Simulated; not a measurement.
**The complex V_B-C_P in BP (F-43m) at charge −3**

Aim: the structure, spin and electronic states of V_B-C_P in BP (F-43m) with charge −3. The model is a cell of 54 host atoms with 1 site emptied and C put on another atom's site.

Main program and level: unnamed code; plane-wave PAW DFT, r2SCAN; relaxation and single points of a defect supercell at fixed charge in a uniform background.

**1. Starting point**

The cell holds 53 atoms: 26 B, 26 P and 1 C. Cell: a = 9.623 Å, b = 9.623 Å, c = 9.623 Å, α = 60.0°, β = 60.0°, γ = 60.0°. It derives from BP (space group F-43m). Nearest the centre at fractional (0.625, 0.292, 0.625): C22 at 0.98 Å, P24 at 2.47 Å, P40 at 2.47 Å, P28 at 2.47 Å, B41 at 2.47 Å, B45 at 2.47 Å, B29 at 2.47 Å, B5 at 3.35 Å. The cell carries charge −3.

The host's dielectric constants go in as inputs: 9.31 for the electrons alone, 9.42 with the ions, computed on the host (DFPT, PBEsol, on the r2SCAN cell), and a cell off the functional's own equilibrium shifts the ionic part.

The cell's shortest repeat is 9.6 Å.

Spin is on, and the cell's moment is fixed at 1 μB.

**2. Relaxation, r2SCAN**

Random displacements of about 0.05 Å break the site symmetry at the start, so that the relaxation can reach a distorted minimum if there is one. Forces are taken on a 2×2×2 shifted mesh. The cell holds 3 electrons more than the neutral one, with a uniform background that keeps it neutral on the whole. The electron count is odd, so at least one spin is unpaired; this run locks the moment at 1 μB.

qm3_M1.relax/input.yaml reads:

```yaml
crystal:
  lattice:
    - [0.0, 6.80455623, 6.80455623]
    - [6.80455623, 0.0, 6.80455623]
    - [6.80455623, 6.80455623, 0.0]
  atoms:
    - { symbol: B, position: [0.0, 0.0, 0.0] }
    - { symbol: P, position: [0.25, 0.25, 0.25] }
    - { symbol: B, position: [0.0, 0.0, 0.33333333] }
    - { symbol: P, position: [0.25, 0.25, 0.58333333] }
    - { symbol: B, position: [0.0, 0.0, 0.66666667] }
    - { symbol: P, position: [0.25, 0.25, 0.91666667] }
    - { symbol: B, position: [0.0, 0.33333333, 0.0] }
    - { symbol: P, position: [0.25, 0.58333333, 0.25] }
    - { symbol: B, position: [0.0, 0.33333333, 0.33333333] }
    - { symbol: P, position: [0.25, 0.58333333, 0.58333333] }
    - { symbol: B, position: [0.0, 0.33333333, 0.66666667] }
    - { symbol: P, position: [0.25, 0.58333333, 0.91666667] }
    - { symbol: B, position: [0.0, 0.66666667, 0.0] }
    - { symbol: P, position: [0.25, 0.91666667, 0.25] }
    - { symbol: B, position: [0.0, 0.66666667, 0.33333333] }
    - { symbol: P, position: [0.25, 0.91666667, 0.58333333] }
    - { symbol: B, position: [0.0, 0.66666667, 0.66666667] }
    - { symbol: P, position: [0.25, 0.91666667, 0.91666667] }
    - { symbol: B, position: [0.33333333, 0.0, 0.0] }
    - { symbol: P, position: [0.58333333, 0.25, 0.25] }
    - { symbol: B, position: [0.33333333, 0.0, 0.33333333] }
    - { symbol: C, position: [0.58333333, 0.25, 0.58333333] }
    - { symbol: B, position: [0.33333333, 0.0, 0.66666667] }
    - { symbol: P, position: [0.58333333, 0.25, 0.91666667] }
    - { symbol: B, position: [0.33333333, 0.33333333, 0.0] }
    - { symbol: P, position: [0.58333333, 0.58333333, 0.25] }
    - { symbol: B, position: [0.33333333, 0.33333333, 0.33333333] }
    - { symbol: P, position: [0.58333333, 0.58333333, 0.58333333] }
    - { symbol: B, position: [0.33333333, 0.33333333, 0.66666667] }
    - { symbol: P, position: [0.58333333, 0.58333333, 0.91666667] }
    - { symbol: B, position: [0.33333333, 0.66666667, 0.0] }
    - { symbol: P, position: [0.58333333, 0.91666667, 0.25] }
    - { symbol: B, position: [0.33333333, 0.66666667, 0.33333333] }
    - { symbol: P, position: [0.58333333, 0.91666667, 0.58333333] }
    - { symbol: B, position: [0.33333333, 0.66666667, 0.66666667] }
    - { symbol: P, position: [0.58333333, 0.91666667, 0.91666667] }
    - { symbol: B, position: [0.66666667, 0.0, 0.0] }
    - { symbol: P, position: [0.91666667, 0.25, 0.25] }
    - { symbol: B, position: [0.66666667, 0.0, 0.33333333] }
    - { symbol: P, position: [0.91666667, 0.25, 0.58333333] }
    - { symbol: B, position: [0.66666667, 0.0, 0.66666667] }
    - { symbol: P, position: [0.91666667, 0.25, 0.91666667] }
    - { symbol: B, position: [0.66666667, 0.33333333, 0.0] }
    - { symbol: P, position: [0.91666667, 0.58333333, 0.25] }
    - { symbol: B, position: [0.66666667, 0.33333333, 0.33333333] }
    - { symbol: P, position: [0.91666667, 0.58333333, 0.58333333] }
    - { symbol: P, position: [0.91666667, 0.58333333, 0.91666667] }
    - { symbol: B, position: [0.66666667, 0.66666667, 0.0] }
    - { symbol: P, position: [0.91666667, 0.91666667, 0.25] }
    - { symbol: B, position: [0.66666667, 0.66666667, 0.33333333] }
    - { symbol: P, position: [0.91666667, 0.91666667, 0.58333333] }
    - { symbol: B, position: [0.66666667, 0.66666667, 0.66666667] }
    - { symbol: P, position: [0.91666667, 0.91666667, 0.91666667] }
  host:
    repeats: [3, 3, 3]
    atoms:
      - { symbol: B, position: [0.0, 0.0, 0.0] }
      - { symbol: P, position: [0.75, 0.75, 0.75] }
total_charge: -3
basis:
  ecutwfc: 500
  xc_grid: 2
hamiltonian:
  xc: r2scan
  pseudopotentials: { kind: paw, paw: { folder: soft_1 } }
kpoints:
  mp_grid: { grid: [2, 2, 2], shift: [0.5, 0.5, 0.5] }
magnetization:
  spin_polarized: true
  initial_magnetization: 1
  spin_locking: { lock_magnetization: hard }
scf:
  occupations: { method: fixed }
  max_iter: 80
output:
  forces: true
  charged_corrections:
    epsilon: 9.31
    static_epsilon: 9.42
    defect_position: [0.625, 0.291667, 0.625]
relax:
  f_tol: 0.02
  max_steps: 80
  random_displacement: { amplitude: 0.05, seed: 8922 }
checkpoint:
  write: "../qm3_M1.relax.run"
  compress: false
  write_wavefunctions: true
  write_every: 100000
```

Launch:

```console
> dft run input.yaml --threads 4 --pin off --max-ram 7536MiB --backend cpu --events-out ev --progress --plain --runs-dir out
```

Numbers of over 12 decimals in the logs are rounded to 6 here.

The log of the run:

```text
[... repeated set-up lines and file paths are left out, and long positions are rounded to six places ...]
Warning: This run holds its total moment fixed (magnetization.spin_locking.lock_magnetization: hard) and mixes its density by anderson or broyden (scf.mixing.algorithm, typed or taken by auto). [...]
Engine: dft, aarch64-unknown-linux-gnu
Pseudopotentials: kind: paw
Pseudopotential: B, paw, valence charge 3, recommended cutoff 500 eV (meta_gga), soft_1/B.paw
Pseudopotential: P, paw, valence charge 5, recommended cutoff 500 eV (meta_gga), soft_1/P.paw
Pseudopotential: C, paw, valence charge 4, recommended cutoff 500 eV (meta_gga), soft_1/C.paw
Functional definition: r2SCAN
  parameter k0 = 0.174
  parameter k1 = 0.065
  parameter a1 = 4.9479
  exchange = r2scan_x(k0 = k0, k1 = k1, a1 = a1)
  correlation = r2scan_c
Crystal: 53 atoms, lattice volume = 630.129 Å³
Basis set: ecut = 500 eV, 16049 PW (Γ), exchange–correlation on 144×144×144 points (8 copies of the dense FFT grid, shifted against one another)
Bands: 161, of which v1, the nominal top of the filled ones, is band 108 counted from 1 (107 counted from 0)
Symmetry: 1 space group operations
k-points: 4 of 8 (time reversal used)
Non-local potential: B, projectors of the file, l = 0: 2, l = 1: 2, l = 2: 1
Non-local potential: P, projectors of the file, l = 0: 2, l = 1: 2, l = 2: 1
Non-local potential: C, projectors of the file, l = 0: 2, l = 1: 2, l = 2: 1
PAW form: soft (Blöchl's): semilocal exchange-correlation on the pseudo side does not see the compensation charge
PAW frozen core: B, regenerated for the run's functional (the file was generated under x = pbe(κ = 0.804, μ = 0.219515), c = pbe(β = 0.066725))
PAW frozen core: P, regenerated for the run's functional (the file was generated under x = pbe(κ = 0.804, μ = 0.219515), c = pbe(β = 0.066725))
PAW frozen core: C, regenerated for the run's functional (the file was generated under x = pbe(κ = 0.804, μ = 0.219515), c = pbe(β = 0.066725))
PAW one-centre angular grid: B, 302 points (default); XC on 223 of its mesh's 2233 points in the sphere
PAW one-centre angular grid: P, 302 points (default); XC on 160 Gauss nodes
PAW one-centre angular grid: C, 302 points (default); XC on 219 of its mesh's 2255 points in the sphere
Initial density: superposition of atomic densities (chi_scale 0.1, normalization cell, long waves kept (reshape's long-wave potential 0.13 eV rms))
Starting moments: Σ|m| = 1 μB on 53 of 53 sites
Initial wavefunctions: pseudopotential atomic-orbital guess
Functional: x = r2scan, c = r2scan; τ floored in thin density (d = 2e-4 eV/Å³)
SCF iter   1: F=—  HF=-24056.855690 eV  |F-HF|=—  |Δ(HF+E_count)|=         —  Δρ=4.10e-2 (↑4.10e-2 ↓4.09e-2)  dr2=4.54e1  dr2_τ=1.40e0  dr2_m=9.99e-2  M=1.000 μB ∫|m|=1.003 μB  β_m=1.20  ethr=3.10e-3  ⟨swp⟩=5.8  Hψ=4662  notcnv=0  defer=384
preconditioner: auto → Resta (q_TF=auto, 2.281 Å⁻¹)  ε∞=4.5  [insulator: Δε(μ)=0.024 eV  Ē_g=11.563 eV  n_scr=136 (ndim 8)  ℏωp=21.7 eV  f_vac=0.000  ε∞_Penn≈4.5]
spin=Collinear: Resta preconditioning applied to the charge; magnetization (m = ρ↑ − ρ↓) channel mixes plain (no charge-response kernel on spin).
SCF iter   2: F=—  HF=-24051.607550 eV  |F-HF|=—  |Δ(HF+E_count)|=    5.25e0  Δρ=2.87e-2 (↑2.83e-2 ↓2.87e-2)  dr2=2.07e1  dr2_τ=4.71e-2  dr2_m=3.85e-2  M=1.000 μB ∫|m|=1.097 μB  β_m=1.20  ethr=3.10e-3  ⟨swp⟩=2.5  Hψ=2050  notcnv=0  defer=392  κ⁻¹=1.0e0(r=1)
SCF iter   3: F=—  HF=-24048.670785 eV  |F-HF|=—  |Δ(HF+E_count)|=    2.94e0  Δρ=1.08e-2 (↑1.08e-2 ↓1.08e-2)  dr2=2.53e0  dr2_τ=4.81e-2  dr2_m=3.56e-2  M=1.000 μB ∫|m|=1.279 μB  β_m=1.20  ethr=3.10e-3  ⟨swp⟩=3.4  Hψ=2052  notcnv=0  defer=394  κ⁻¹=9.0e-2(r=2)
SCF iter   4: F=—  HF=-24048.621761 eV  |F-HF|=—  |Δ(HF+E_count)|=   4.90e-2  Δρ=5.28e-3 (↑5.23e-3 ↓5.28e-3)  dr2=6.97e-1  dr2_τ=2.64e-3  dr2_m=9.86e-4  M=1.000 μB ∫|m|=1.239 μB  β_m=1.20  ethr=1.18e-3  ⟨swp⟩=2.9  Hψ=1819  notcnv=0  defer=408  κ⁻¹=1.3e-2(r=3)
SCF iter   5: F=—  HF=-24048.597866 eV  |F-HF|=—  |Δ(HF+E_count)|=   2.39e-2  Δρ=1.88e-3 (↑1.86e-3 ↓1.88e-3)  dr2=8.90e-2  dr2_τ=3.86e-4  dr2_m=1.11e-3  M=1.000 μB ∫|m|=1.171 μB  β_m=1.20  ethr=3.24e-4  ⟨swp⟩=2.1  Hψ=1752  notcnv=0  defer=412  κ⁻¹=3.6e-3(r=4)
SCF iter   6: F=—  HF=-24048.609402 eV  |F-HF|=—  |Δ(HF+E_count)|=   1.15e-2  Δρ=7.80e-4 (↑7.54e-4 ↓7.80e-4)  dr2=8.79e-3  dr2_τ=1.97e-4  dr2_m=1.81e-4  M=1.000 μB ∫|m|=1.167 μB  β_m=1.20  ethr=4.14e-5  ⟨swp⟩=2.6  Hψ=1636  notcnv=0  defer=412  κ⁻¹=2.4e-4(r=5)
SCF iter   7: F=—  HF=-24048.612831 eV  |F-HF|=—  |Δ(HF+E_count)|=   3.43e-3  Δρ=4.09e-4 (↑3.98e-4 ↓4.09e-4)  dr2=2.02e-3  dr2_τ=5.77e-5  dr2_m=2.46e-5  M=1.000 μB ∫|m|=1.173 μB  β_m=1.20  ethr=4.09e-6  ⟨swp⟩=2.9  Hψ=1988  notcnv=0  defer=412  κ⁻¹=5.0e-5(r=6)
SCF iter   8: F=—  HF=-24048.614067 eV  |F-HF|=—  |Δ(HF+E_count)|=   1.24e-3  Δρ=1.95e-4 (↑1.84e-4 ↓1.95e-4)  dr2=4.63e-4  dr2_τ=9.90e-6  dr2_m=6.48e-6  M=1.000 μB ∫|m|=1.174 μB  β_m=1.20  ethr=9.40e-7  ⟨swp⟩=2.0  Hψ=1630  notcnv=0  defer=412  κ⁻¹=1.1e-5(r=7)
SCF iter   9: F=—  HF=-24048.614368 eV  |F-HF|=—  |Δ(HF+E_count)|=   3.00e-4  Δρ=5.10e-5 (↑5.10e-5 ↓4.60e-5)  dr2=3.83e-5  dr2_τ=3.05e-7  dr2_m=1.46e-6  M=1.000 μB ∫|m|=1.172 μB  β_m=1.20  ethr=2.15e-7  ⟨swp⟩=2.1  Hψ=1598  notcnv=0  defer=412  κ⁻¹=2.2e-6(r=8)
SCF iter  10: F=—  HF=-24048.614391 eV  |F-HF|=—  |Δ(HF+E_count)|=   2.29e-5  Δρ=1.62e-5 (↑1.62e-5 ↓1.50e-5)  dr2=6.26e-6  dr2_τ=1.25e-7  dr2_m=1.15e-7  M=1.000 μB ∫|m|=1.172 μB  β_m=1.20  ethr=4.65e-9  ⟨swp⟩=5.0  Hψ=3810  notcnv=0  κ⁻¹=4.0e-7(r=8)
SCF iter  11: F=-24048.614389 eV  HF=-24048.614389 eV  |F-HF|=8.40e-7  |Δ(HF+E_count)|=   1.39e-6  Δρ=7.03e-6 (↑6.90e-6 ↓7.03e-6)  dr2=8.73e-7  dr2_τ=5.83e-8  dr2_m=4.51e-8  M=1.000 μB ∫|m|=1.172 μB  ethr=2.91e-9  ⟨swp⟩=4.0  Hψ=3196  notcnv=0
SCF 1 converged in 11 iterations: F = -24048.614389 eV  dr2 = 8.73e-7
  greatest PAW one-centre occupation: 0.782 electrons in one spin orbital (limit 2), on the P atom at site 27 (counted from 0), in its partial waves of l = 0
relax step   1: F+E_penalty+E_count = -24048.61438853 eV  Δ(F+E_penalty+E_count) = +0.000e0 eV  max|allowed force component| = 2.320e0 eV/Å  Δτ_max = 0.0000 Å  (11 SCF iters, dr2 threshold 1.00e-5 eV, accepted)
[... the SCF cycles and remarks between the steps are left out from here to the last step ...]
relax step   2: F+E_penalty+E_count = -24050.91650618 eV  Δ(F+E_penalty+E_count) = -2.302e0 eV  max|allowed force component| = 1.799e0 eV/Å  Δτ_max = 0.1949 Å  (8 SCF iters, dr2 threshold 1.00e-4 eV, accepted)
relax step   3: F+E_penalty+E_count = -24051.96836012 eV  Δ(F+E_penalty+E_count) = -1.052e0 eV  max|allowed force component| = 5.844e-1 eV/Å  Δτ_max = 0.1954 Å  (9 SCF iters, dr2 threshold 1.00e-4 eV, accepted)
relax step   4: F+E_penalty+E_count = -24052.03222714 eV  Δ(F+E_penalty+E_count) = -6.387e-2 eV  max|allowed force component| = 1.036e-1 eV/Å  Δτ_max = 0.0484 Å  (6 SCF iters, dr2 threshold 3.60e-5 eV, accepted)
relax step   5: F+E_penalty+E_count = -24052.03461459 eV  Δ(F+E_penalty+E_count) = -2.387e-3 eV  max|allowed force component| = 1.772e-2 eV/Å  Δτ_max = 0.0099 Å  (6 SCF iters, dr2 threshold 6.70e-7 eV, accepted)
iter 1 solved again at ethr=2.32e-10 eV; its pass at ethr=3.10e-3 eV (dr2=4.98e-7 eV) is discarded
SCF iter   1: F=—  HF=-24052.034615 eV  |F-HF|=—  |Δ(HF+E_count)|=         —  Δρ=4.52e-6 (↑4.48e-6 ↓4.52e-6)  dr2=4.98e-7  dr2_τ=1.79e-9  dr2_m=2.88e-9  M=1.000 μB ∫|m|=1.245 μB  β_m=1.20  ethr=2.32e-10  ⟨swp⟩=1.0  Hψ=3040  notcnv=0  defer=372
SCF iter   2: F=—  HF=-24052.034615 eV  |F-HF|=—  |Δ(HF+E_count)|=   2.49e-8  Δρ=3.27e-6 (↑3.23e-6 ↓3.27e-6)  dr2=2.64e-7  dr2_τ=8.77e-10  dr2_m=1.46e-10  M=1.000 μB ∫|m|=1.245 μB  β_m=1.20  ethr=2.32e-10  ⟨swp⟩=1.5  Hψ=933  notcnv=0  defer=372  κ⁻¹=1.0e0(r=1)
SCF iter   3: F=-24052.034615 eV  HF=-24052.034615 eV  |F-HF|=1.72e-9  |Δ(HF+E_count)|=   5.21e-8  Δρ=1.09e-6 (↑1.04e-6 ↓1.09e-6)  dr2=3.71e-8  dr2_τ=1.96e-10  dr2_m=3.92e-10  M=1.000 μB ∫|m|=1.245 μB  ethr=4.65e-11  ⟨swp⟩=2.5  Hψ=3968  notcnv=0
SCF 6 converged in 3 iterations: F = -24052.034615 eV  dr2 = 3.71e-8
relax step   6: F+E_penalty+E_count = -24052.03461467 eV  Δ(F+E_penalty+E_count) = -8.175e-8 eV  max|allowed force component| = 1.774e-2 eV/Å  Δτ_max = 0.0000 Å  (3 SCF iters, accepted)
NSCF: frozen V_eff on 4 k-points
the band table was solved once a step of the walk had ended and its energy, with any forces and stress, was formed, with the checks that follow a solve (7928 applications of the Hamiltonian). They found nothing against the state; [...]
iter 1 solved again at ethr=1.73e-11 eV; its pass at ethr=3.10e-3 eV (dr2=3.72e-8 eV) is discarded
SCF iter   1: F=—  HF=-24052.034615 eV  |F-HF|=—  |Δ(HF+E_count)|=         —  Δρ=1.09e-6 (↑1.04e-6 ↓1.09e-6)  dr2=3.72e-8  dr2_τ=1.96e-10  dr2_m=3.92e-10  M=1.000 μB ∫|m|=1.245 μB  β_m=1.20  ethr=1.73e-11  ⟨swp⟩=1.0  Hψ=3600  notcnv=0
SCF iter   2: F=-24052.034615 eV  HF=-24052.034615 eV  |F-HF|=3.42e-9  |Δ(HF+E_count)|=   3.17e-9  Δρ=8.34e-7 (↑8.34e-7 ↓8.16e-7)  dr2=2.22e-8  dr2_τ=6.59e-11  dr2_m=2.05e-11  M=1.000 μB ∫|m|=1.245 μB  ethr=1.73e-11  ⟨swp⟩=3.0  Hψ=2313  notcnv=0
SCF 7 converged in 2 iterations: F = -24052.034615 eV  dr2 = 2.22e-8
NSCF: frozen V_eff on 4 k-points
the band table was solved once a step of the walk had ended and its energy, with any forces and stress, was formed, with the checks that follow a solve (4892 applications of the Hamiltonian). They found nothing against the state; [...]
SCF converged after 2 iterations
Stability not checked: this state was not tested for a lower state beside it, because the mixer in use, unlike msr1, does not test its closes by its own steps (another_mixer; see scf.mixing.algorithm and scf.lower_state_search)
Magnetization: 1.0000 μB (108.0000 up, 107.0000 down)
Absolute magnetization: 1.2469 μB (∫|ρ↑−ρ↓|, with the PAW one-centre terms)
Spin contamination: 0.0118 ħ² per cell (⟨S²⟩ above its minimum at these occupations)
Per-site moments (μB) at R_I (Å): [(-9.687183042125826e-5, 0.812539), (0.00326411, 0.800935), (-0.00112856, 0.809388), [... 50 left out ...]
Free energy (F): -24052.034615 eV
Harris-Foulkes:  -24052.034615 eV  (|F-HF|=3.42e-9)
Internal energy: -24052.034615 eV  (E = F + TS)
E sigma→0 (E₀):  -24052.034615 eV
Fermi energy:    10.032938 (↑ 10.002804, ↓ 10.032938) eV
--- Per-component energies (eV) ---
  E_band       = 461.972096
  E_kinetic    = 3255.820919
  E_local      = -1788.271533  (includes V_loc(G=0)·N_el)
  E_nonlocal   = 1043.554730
  E_hartree    = 511.795356
  E_xc         = -2709.355654
  E_vxc        = -2931.438317  (∫ρ·V_xc dr)
  E_paw        = -16889.470015  (= ΣΔE_a)
  E_vpaw       = -275.217310  (= ΣTr[D̂ρ^β])
  E_aug_tail   = 0.000008  (compensation charges beyond the density's cutoff)
  E_vtau       = 133.933252  (kinetic-family band-sum trace: ∫τ·v_τ [+ j·A + Jᵃ·Aᵃ] dr)
  E_ewald      = -7473.242255
  E_core_change = -2.866170  (= ΣΔE_core)
  E_smearing   = -0.000000  (= −TS)
  E_closure    = 0.000000  (closes the sum)
  E_deformation_potential = -47.516912  (in the stress; not in F)
  Σ components = -24052.034615   (vs F -24052.034615, Δ=0.00e0)
--- Forces (eV/Å), atoms counted from 1 ---
  atom   1  B     -0.00136080    -0.00060856    -0.00102660
  atom   2  P     -0.00208081     0.00136072    -0.00283624
  [... 2 atoms left out ...]
  atom   5  B      0.00024600    -0.00038455    -0.00497432
  [... 16 atoms left out ...]
  atom  22  C     -0.00501403    -0.00705565    -0.01771687
  [... 1 atom left out ...]
  atom  24  P      0.00038712     0.00010822    -0.00676373
  [... 3 atoms left out ...]
  atom  28  P      0.00403228    -0.00021197    -0.00019912
  atom  29  B      0.00877017    -0.01226877    -0.00966643
  [... 7 atoms left out ...]
  atom  37  B     -0.00465940     0.00015487     0.00011363
  [... 2 atoms left out ...]
  atom  40  P      0.00176556     0.00469245     0.00376370
  atom  41  B     -0.01256956     0.01139144    -0.01011306
  [... 3 atoms left out ...]
  atom  45  B     -0.00971843    -0.01034995     0.00830651
  [... 5 atoms left out ...]
  atom  51  P     -0.00106980    -0.00136245     0.01164390
  [... 2 atoms left out ...]
  max |Σ_I F_I| component: 7.79e-3 eV/Å
--- Charged-cell corrections in eV (Makov–Payne, q = -3.000 e, ε = 9.420) ---
  F (periodic)     = -24052.034615  (uncorrected; the corrections below are reported, never added to it)
  E_corr1          = +2.317447  (monopole, q²α_M/2εL)
  F Makov-Payne    = -24049.717167  (F + E_corr1; no measured alignment; for a localised charge, not one spread in a band: unchecked)
  no potential alignment in this run, which stands beside a crystal: run the host's input off dft write-host-input, and read the two finished runs by dft place-levels (neither reads a slab, a wire or a sheet, whose cell leaves a vacuum)
--- Band table (eV; the first three rows and the last of 8) ---
  k-point 0 ↑: bands = ["-7.2874", "-6.2525", "-5.6704", "-5.6125", [... 153 left out ...] "15.2847", "15.2850", "15.5681", "15.5683"]
  k-point 1 ↑: bands = ["-6.9591", "-6.6056", "-6.2497", "-5.9064", [... 153 left out ...] "15.2026", "15.2751", "15.3494", "15.4545"]
  [... further k-points left out ...]
--- Relaxed structure (6 steps of the walk, 6 accepted, 0 SCFs on fresh bases) ---
  F+E_penalty+E_count = -24052.03461467 eV   max|allowed force component| = 1.774e-2 eV/Å
  atoms:
    - { symbol: B, position: [-0.001375, 0.001203, 0.000774] }
    - { symbol: P, position: [0.247335, 0.251871, 0.249421] }
    [... 2 atoms left out ...]
    - { symbol: B, position: [0.000289, 0.005023, 0.664891] }
    [... 16 atoms left out ...]
    - { symbol: C, position: [0.565104, 0.233440, 0.567126] }
    [... 1 atom left out ...]
    - { symbol: P, position: [0.584963, 0.253304, 0.910550] }
    [... 3 atoms left out ...]
    - { symbol: P, position: [0.584915, 0.576796, 0.587013] }
    - { symbol: B, position: [0.361518, 0.320957, 0.654758] }
    [... 7 atoms left out ...]
    - { symbol: B, position: [0.662759, 0.005039, 0.002439] }
    [... 2 atoms left out ...]
    - { symbol: P, position: [0.908409, 0.253262, 0.587006] }
    - { symbol: B, position: [0.652595, 0.029882, 0.654757] }
    [... 3 atoms left out ...]
    - { symbol: B, position: [0.652646, 0.321006, 0.363607] }
    [... 5 atoms left out ...]
    - { symbol: P, position: [0.911001, 0.923744, 0.584516] }
    [... 2 atoms left out ...]
```

It took 4.8 min on 4 threads of Arm Neoverse V2, shared host; peak memory 3.5 GiB; 19 min of CPU time.

Relaxation path:

```
step  energy less that of the first step (eV)  largest force component (eV/Å)
   1                                   0.0000                          2.3203
   2                                  -2.3021                          1.7993
   3                                  -3.3540                          0.5844
   4                                  -3.4178                          0.1036
   5                                  -3.4202                          0.0177
   6                                  -3.4202                          0.0177
```

The atoms that moved most (Å, from the sites as typed, ahead of the random displacement, the mean shift of all atoms taken out):

```
atom      dx      dy      dz  length
 C22  -0.233  -0.232  -0.232   0.402
 B41   0.113  -0.175   0.113   0.237
 B29  -0.175   0.113   0.113   0.236
 B45   0.113   0.112  -0.174   0.236
 P51   0.047  -0.029   0.015   0.057
 P10  -0.028   0.046   0.015   0.056
 P26   0.015   0.046  -0.028   0.056
 P38   0.046   0.015  -0.028   0.056
```

The largest force component ends at 0.0177 eV/Å, within the tolerance of 0.02 eV/Å. The energy fell by 3.42 eV, counted from the randomly displaced start.

The atoms nearest to the centre after the run:

```
atom  distance (Å)
 C22         1.383
 B45         2.275
 B41         2.277
 B29         2.287
 P40         2.416
 P28         2.427
 P24         2.430
 P38         3.288
 P51         3.290
 P26         3.296
 P36         3.300
 P10         3.306
  P6         3.308
  B9         3.340
  B5         3.341
 B50         3.347
```

(Part 1 of 2 ends here.)

[Logs are printed without paths, hosts, clocks, repeated set-up lines and the standing remarks that a program may print on its own settings, such as how far it seeks lower states.]

[Hosts, paths, dates, database ids (printed as entryN), source tags and the programs' standing remarks are cut or masked in the printed files.]

[A defect's name tells the site on which it was built; relaxed atoms can leave that site.]

[For some hosts the program warned that the k-mesh of the response run may be too coarse for force constants and the static dielectric constant; such warnings are not shown here.]
